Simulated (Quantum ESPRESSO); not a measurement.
# Bands by layer and vacuum level of the (100) face of bcc Rb (6-atom slab)

Aim: the bands that angle-resolved photoemission would see on the (100) face of bcc Rb (6-atom slab), and the vacuum level.

Main program and level: Quantum ESPRESSO 7.5; DFT, PBEsol, plane waves, ultrasoft GBRV pseudopotentials, scalar-relativistic.

## Step 1: Set-up

The cell holds 6 atoms: 6 Rb. Cell: a = 5.605 Å, b = 5.605 Å, c = 30.012 Å, α = 90.0°, β = 90.0°, γ = 90.0°. It derives from Rb. How the cell was made: stoichiometric; both faces alike. Regions: L1, 1 atom (1 Rb); L2, 1 atom (1 Rb); L3, 1 atom (1 Rb); rest, 3 atoms (3 Rb). Vacuum lies along c.

## Step 2: Relaxation

Levels and vacuum steps follow bond lengths, so the atoms are relaxed first. 2 atoms are held to stand for the bulk.

The input, relax.in:

```
&control
  calculation = 'relax'
  prefix = 'pes'
  outdir = './tmp'
  pseudo_dir = './pp'
  tprnfor = .true.
  nstep = 45
  forc_conv_thr = 0.00117
/
&system
  ibrav = 0
  nat = 6
  ntyp = 1
  ecutwfc = 40.0
  ecutrho = 200.0
  occupations = 'smearing'
  nbnd = 35
  smearing = 'fd'
  degauss = 0.00367
/
&electrons
  conv_thr = 3.6e-08
  mixing_beta = 0.3
  electron_maxstep = 120
  mixing_mode = 'local-TF'
/
&ions
/
ATOMIC_SPECIES
Rb 85.4678 rb_pbesol_v1.uspp.F.UPF
CELL_PARAMETERS angstrom
 5.605000000 0.000000000 0.000000000
 0.000000000 5.605000000 0.000000000
 0.000000000 0.000000000 30.012500000
ATOMIC_POSITIONS crystal
Rb 1.000000000 1.000000000 0.733444398
Rb 0.500000000 0.500000000 0.640066639
Rb 1.000000000 1.000000000 0.546688880 0 0 0
Rb 0.500000000 0.500000000 0.453311120 0 0 0
Rb 1.000000000 1.000000000 0.359933361
Rb 0.500000000 0.500000000 0.266555602
K_POINTS automatic
6 6 1 0 0 0
```

On the command line:

```sh
> OMP_NUM_THREADS=1 mpirun -n 4 pw.x -nk 4 -in relax.in > relax.out
```

What it wrote:

```text
Program PWSCF v.7.5 starts

     This program is part of the open-source Quantum ESPRESSO suite
     for quantum simulation of materials; please cite
         "P. Giannozzi et al., J. Phys.:Condens. Matter 21 395502 (2009);
         "P. Giannozzi et al., J. Phys.:Condens. Matter 29 465901 (2017);
         "P. Giannozzi et al., J. Chem. Phys. 152 154105 (2020);
          URL
     in publications or presentations arising from this work. More details at

     Parallel version (MPI & OpenMP), running on       4 processor cores
     Number of MPI processes:                 4
     Threads/MPI process:                     1

     MPI processes distributed on     1 nodes
     32206 MiB available memory on the printing compute node when the environment starts

     Current dimensions of program PWSCF are:
     Max number of different atomic species (ntypx) = 10
     Max number of k-points (npk) =  40000
     Max angular momentum in pseudopotentials (lmaxx) =  4
     Message from routine setup:
     using ibrav=0 with symmetry is DISCOURAGED, use correct ibrav instead

     K-points division:     npool     =       4
     Subspace diagonalization in iterative solution of the eigenvalue problem:
     a serial algorithm will be used

     G-vector sticks info
     --------------------
     sticks:   dense  smooth     PW     G-vecs:    dense   smooth      PW
     Sum        1781    1433    405               304043   217493   32885

     Using Slab Decomposition

     bravais-lattice index     =            0
     lattice parameter (alat)  =      10.5919  a.u.
     unit-cell volume          =    6362.8254 (a.u.)^3
     number of atoms/cell      =            6
     number of atomic types    =            1
     number of electrons       =        54.00
     number of Kohn-Sham states=           35
     kinetic-energy cutoff     =      40.0000  Ry
     charge density cutoff     =     200.0000  Ry
     scf convergence threshold =      3.6E-08
     mixing beta               =       0.3000
     number of iterations used =            8  local-TF  mixing
     energy convergence thresh.=      1.0E-04
     force convergence thresh. =      1.2E-03
     Exchange-correlation= SLA  PW   PSX  PSC
                           (   1   4  10   8   0   0   0)
     nstep                     =           45

     celldm(1)=  10.591915  celldm(2)=   0.000000  celldm(3)=   0.000000
     celldm(4)=   0.000000  celldm(5)=   0.000000  celldm(6)=   0.000000

     crystal axes: (cart. coord. in units of alat)
               a(1) = (   1.000000   0.000000   0.000000 )
               a(2) = (   0.000000   1.000000   0.000000 )
               a(3) = (   0.000000   0.000000   5.354594 )

     reciprocal axes: (cart. coord. in units 2 pi/alat)
               b(1) = (  1.000000  0.000000  0.000000 )
               b(2) = (  0.000000  1.000000  0.000000 )
               b(3) = (  0.000000  0.000000  0.186756 )

     PseudoPot. # 1 for Rb read from file:
     ./pp/rb_pbesol_v1.uspp.F.UPF
     Pseudo is Ultrasoft + core correction, Zval =  9.0
     Generated by new atomic code, or converted to UPF format
     Using radial grid of  881 points,  6 beta functions with:
                l(1) =   0
                l(2) =   0
                l(3) =   1
                l(4) =   1
                l(5) =   2
                l(6) =   2
     Q(r) pseudized with  8 coefficients,  rinner =    1.900   1.900   1.900
                                                       1.900   1.900

     atomic species   valence    mass     pseudopotential
     Rb                9.00    85.46780     Rb( 1.00)

     16 Sym. Ops., with inversion, found ( 8 have fractional translation)

   Cartesian axes

     site n.     atom                  positions (alat units)
         1        Rb     tau(   1) = (   1.0000000   1.0000000   3.9272971  )
         2        Rb     tau(   2) = (   0.5000000   0.5000000   3.4272971  )
         3        Rb     tau(   3) = (   1.0000000   1.0000000   2.9272971  )
         4        Rb     tau(   4) = (   0.5000000   0.5000000   2.4272971  )
         5        Rb     tau(   5) = (   1.0000000   1.0000000   1.9272971  )
         6        Rb     tau(   6) = (   0.5000000   0.5000000   1.4272971  )

     number of k points=    10  Fermi-Dirac smearing, width (Ry)=  0.0037
                       cart. coord. in units 2pi/alat
        k(    1) = (   0.0000000   0.0000000   0.0000000), wk =   0.0555556
        k(    2) = (   0.0000000   0.1666667   0.0000000), wk =   0.2222222
        k(    3) = (   0.0000000   0.3333333   0.0000000), wk =   0.2222222
        k(    4) = (   0.0000000  -0.5000000   0.0000000), wk =   0.1111111
        k(    5) = (   0.1666667   0.1666667   0.0000000), wk =   0.2222222
        k(    6) = (   0.1666667   0.3333333   0.0000000), wk =   0.4444444
        k(    7) = (   0.1666667  -0.5000000   0.0000000), wk =   0.2222222
        k(    8) = (   0.3333333   0.3333333   0.0000000), wk =   0.2222222
        k(    9) = (   0.3333333  -0.5000000   0.0000000), wk =   0.2222222
        k(   10) = (  -0.5000000  -0.5000000   0.0000000), wk =   0.0555556

     Dense  grid:   304043 G-vectors     FFT dimensions: (  48,  48, 256)

     Smooth grid:   217493 G-vectors     FFT dimensions: (  48,  48, 240)

     Estimated max dynamical RAM per process >     506.89 MB

     Estimated total dynamical RAM >       1.76 GB

     Initial potential from superposition of free atoms

     starting charge      50.9655, renormalised to      54.0000

     negative rho (up, down):  4.205E-01 0.000E+00
     Starting wfcs are   60 randomized atomic wfcs

     total cpu time spent up to now is        3.2 secs

     per-process dynamical memory:   211.3 Mb

     Self-consistent Calculation

     iteration #  1     ecut=    40.00 Ry     beta= 0.30
     Davidson diagonalization with overlap
     ethr =  1.00E-02,  avg # of iterations =  3.9

     negative rho (up, down):  4.038E-01 0.000E+00

     total cpu time spent up to now is        9.9 secs

     total energy              =    -318.99046797 Ry
     estimated scf accuracy    <       0.87954083 Ry

     iteration #  2     ecut=    40.00 Ry     beta= 0.30
     Davidson diagonalization with overlap
     ethr =  1.63E-03,  avg # of iterations =  2.2

     negative rho (up, down):  3.453E-01 0.000E+00

     total cpu time spent up to now is       15.9 secs

     total energy              =    -318.50099120 Ry
     estimated scf accuracy    <       0.66064023 Ry

     iteration #  3     ecut=    40.00 Ry     beta= 0.30
     Davidson diagonalization with overlap
     ethr =  1.22E-03,  avg # of iterations =  2.0

[...]
estimated scf accuracy    <       0.00018333 Ry

     iteration # 10     ecut=    40.00 Ry     beta= 0.30
     Davidson diagonalization with overlap
     ethr =  3.40E-07,  avg # of iterations =  3.5

     negative rho (up, down):  3.960E-01 0.000E+00

     total cpu time spent up to now is       73.5 secs

     total energy              =    -318.69712588 Ry
     estimated scf accuracy    <       0.00004216 Ry

     iteration # 11     ecut=    40.00 Ry     beta= 0.30
     Davidson diagonalization with overlap
     ethr =  7.81E-08,  avg # of iterations =  4.3

     negative rho (up, down):  3.959E-01 0.000E+00

     total cpu time spent up to now is       80.1 secs

     total energy              =    -318.69713763 Ry
     estimated scf accuracy    <       0.00000752 Ry

     iteration # 12     ecut=    40.00 Ry     beta= 0.30
     Davidson diagonalization with overlap
     ethr =  1.39E-08,  avg # of iterations =  2.2

     negative rho (up, down):  3.962E-01 0.000E+00

     total cpu time spent up to now is       86.1 secs

     total energy              =    -318.69714919 Ry
     estimated scf accuracy    <       0.00000293 Ry

     iteration # 13     ecut=    40.00 Ry     beta= 0.30
     Davidson diagonalization with overlap
     ethr =  5.42E-09,  avg # of iterations =  4.1

     negative rho (up, down):  3.962E-01 0.000E+00

     total cpu time spent up to now is       92.9 secs

     total energy              =    -318.69715058 Ry
     estimated scf accuracy    <       0.00000040 Ry

     iteration # 14     ecut=    40.00 Ry     beta= 0.30
     Davidson diagonalization with overlap
     ethr =  7.45E-10,  avg # of iterations =  2.7

     negative rho (up, down):  3.963E-01 0.000E+00

     total cpu time spent up to now is       99.1 secs

     total energy              =    -318.69715146 Ry
     estimated scf accuracy    <       0.00000027 Ry

     iteration # 15     ecut=    40.00 Ry     beta= 0.30
     Davidson diagonalization with overlap
     ethr =  4.92E-10,  avg # of iterations =  3.0

     negative rho (up, down):  3.963E-01 0.000E+00

     total cpu time spent up to now is      105.4 secs

     total energy              =    -318.69715180 Ry
     estimated scf accuracy    <       0.00000008 Ry

     iteration # 16     ecut=    40.00 Ry     beta= 0.30
     Davidson diagonalization with overlap
     ethr =  1.49E-10,  avg # of iterations =  2.9

     negative rho (up, down):  3.963E-01 0.000E+00

     total cpu time spent up to now is      110.0 secs

     End of self-consistent calculation

          k = 0.0000 0.0000 0.0000 ( 27175 PWs)   bands (ev):

   -28.8993 -28.8993 -28.5835 -28.5791 -28.5464 -28.5464 -12.9978 -12.9978
   -12.9665 -12.9665 -12.9665 -12.9665 -12.6968 -12.6908 -12.6908 -12.6732
   -12.6582 -12.6582 -12.6393 -12.6242 -12.6224 -12.6224 -12.6164 -12.6164
    -1.6394  -1.3002  -0.7752  -0.1118   0.5537   1.1452   1.5933   1.6899
     1.8011   1.8503   2.5836

          k = 0.0000 0.1667 0.0000 ( 27195 PWs)   bands (ev):

   -28.8992 -28.8992 -28.5831 -28.5793 -28.5464 -28.5464 -12.9977 -12.9977
   -12.9707 -12.9707 -12.9659 -12.9659 -12.7005 -12.6997 -12.6868 -12.6685
   -12.6652 -12.6575 -12.6319 -12.6309 -12.6235 -12.6212 -12.6192 -12.6179
    -1.4731  -1.1409  -0.6271   0.0227   0.6758   1.2448   1.3945   1.6131
     1.8100   1.8977   1.9876

          k = 0.0000 0.3333 0.0000 ( 27243 PWs)   bands (ev):

   -28.8991 -28.8991 -28.5821 -28.5799 -28.5463 -28.5463 -12.9975 -12.9975
   -12.9792 -12.9792 -12.9647 -12.9647 -12.7123 -12.7091 -12.6762 -12.6699
   -12.6695 -12.6577 -12.6313 -12.6310 -12.6262 -12.6254 -12.6224 -12.6191
    -0.9940  -0.6833  -0.2073   0.3841   0.6220   0.8213   1.0715   1.2924
     1.5865   1.7932   2.1384

          k = 0.0000-0.5000 0.0000 ( 27202 PWs)   bands (ev):

   -28.8990 -28.8990 -28.5809 -28.5809 -28.5463 -28.5463 -12.9974 -12.9974
   -12.9834 -12.9834 -12.9641 -12.9641 -12.7158 -12.7158 -12.6718 -12.6718
   -12.6641 -12.6641 -12.6309 -12.6309 -12.6282 -12.6282 -12.6211 -12.6211
    -0.2594  -0.2594   0.0146   0.0146   0.3887   0.3887   1.1022   1.1022
     1.5952   1.5952   2.0938

          k = 0.1667 0.1667 0.0000 ( 27195 PWs)   bands (ev):

[...]
1.7897   1.8714   1.9364

          k = 0.1667 0.3333 0.0000 ( 27191 PWs)   bands (ev):

[...]
1.6236   1.8653   1.9910

          k = 0.1667-0.5000 0.0000 ( 27150 PWs)   bands (ev):

[...]
1.6710   1.6710   2.0797

          k = 0.3333 0.3333 0.0000 ( 27127 PWs)   bands (ev):

[...]
1.5225   1.5952   1.7778

          k = 0.3333-0.5000 0.0000 ( 27138 PWs)   bands (ev):

   -28.8988 -28.8988 -28.5807 -28.5807 -28.5461 -28.5461 -12.9949 -12.9949
   -12.9822 -12.9822 -12.9774 -12.9774 -12.7134 -12.7134 -12.6865 -12.6865
   -12.6605 -12.6605 -12.6399 -12.6399 -12.6295 -12.6295 -12.6225 -12.6225
     0.2466   0.2466   0.5450   0.5450   0.9716   0.9716   1.4624   1.4624
     1.5746   1.5746   1.7179

          k =-0.5000-0.5000 0.0000 ( 27104 PWs)   bands (ev):

   -28.8988 -28.8988 -28.5806 -28.5806 -28.5460 -28.5460 -12.9940 -12.9940
   -12.9819 -12.9819 -12.9819 -12.9819 -12.7177 -12.7177 -12.6755 -12.6755
   -12.6708 -12.6708 -12.6407 -12.6407 -12.6331 -12.6331 -12.6213 -12.6213
     0.6189   0.6189   0.9813   0.9813   1.1079   1.1079   1.2421   1.2421
     1.4514   1.4514   1.4851

     the Fermi energy is     0.2577 ev

!    total energy              =    -318.69715132 Ry
     estimated scf accuracy    <       0.00000002 Ry
     smearing contrib. (-TS)   =      -0.00295117 Ry
     internal energy E=F+TS    =    -318.69420015 Ry

     The total energy is F=E-TS. E is the sum of the following terms:
     one-electron contribution =    -772.44509053 Ry
     hartree contribution      =     387.07607985 Ry
     xc contribution           =     -77.30558329 Ry
     ewald contribution        =     143.98039382 Ry

     convergence has been achieved in  16 iterations

     negative rho (up, down):  3.963E-01 0.000E+00

     Forces acting on atoms (cartesian axes, Ry/au):

     atom    1 type  1   force =     0.00000000    0.00000000   -0.00030778
     atom    2 type  1   force =     0.00000000    0.00000000   -0.00062766
     atom    3 type  1   force =     0.00000000    0.00000000    0.00061870
     atom    4 type  1   force =     0.00000000    0.00000000   -0.00061870
     atom    5 type  1   force =     0.00000000    0.00000000    0.00062766
     atom    6 type  1   force =     0.00000000    0.00000000    0.00030778

     Total force =     0.000989     Total SCF correction =     0.000160
     SCF correction compared to forces is large: reduce conv_thr to get better values

     BFGS Geometry Optimization
     Energy error            =      9.8E-07 Ry
     Gradient error          =      6.3E-04 Ry/Bohr

     bfgs converged in   1 scf cycles and   0 bfgs steps
     (criteria: energy <  1.0E-04 Ry, force <  1.2E-03 Ry/Bohr)

     End of BFGS Geometry Optimization

     Final energy             =    -318.6971513171 Ry
Begin final coordinates

ATOMIC_POSITIONS (crystal)
Rb               1.0000000000        1.0000000000        0.7334443980
Rb               0.5000000000        0.5000000000        0.6400666390
Rb               1.0000000000        1.0000000000        0.5466888800    0   0   0
Rb               0.5000000000        0.5000000000        0.4533111200    0   0   0
Rb               1.0000000000        1.0000000000        0.3599333610
Rb               0.5000000000        0.5000000000        0.2665556020
End final coordinates

     XML data file, charge density, pseudopotentials, collected wavefunctions

     Called by init_run:

     Called by electrons:

     Called by c_bands:

     Called by *egterg:

     Called by h_psi:
                                        0.00s GPU  (     248 calls)

     General routines

     Parallel routines

=------------------------------------------------------------------------------=
   JOB DONE.
=------------------------------------------------------------------------------=
```

It took 1.9 min on 4 MPI ranks of Arm Neoverse V2, shared host; 7.4 min of CPU time.

Hardly anything moved in the relaxation; the energy changed by under 0.2 meV an atom.

Numbers from this step:

| Quantity | Value |
| --- | --- |
| free energy | -4336.0956 eV |
| Fermi energy | 0.2577 eV |

[end of part 1 of 5]

[Logs are printed without paths, hosts, clocks, repeated set-up lines and the standing remarks that a program may print on its own settings, such as how far it seeks lower states.]

[Hosts, paths, dates, database ids (printed as entryN), source tags and the programs' standing remarks are cut or masked in the printed files.]

[Maps of the electrostatic potential energy from the unnamed code leave out the sawtooth potential of an applied field or a dipole correction, so their vacuum need not be flat; work functions include it.]
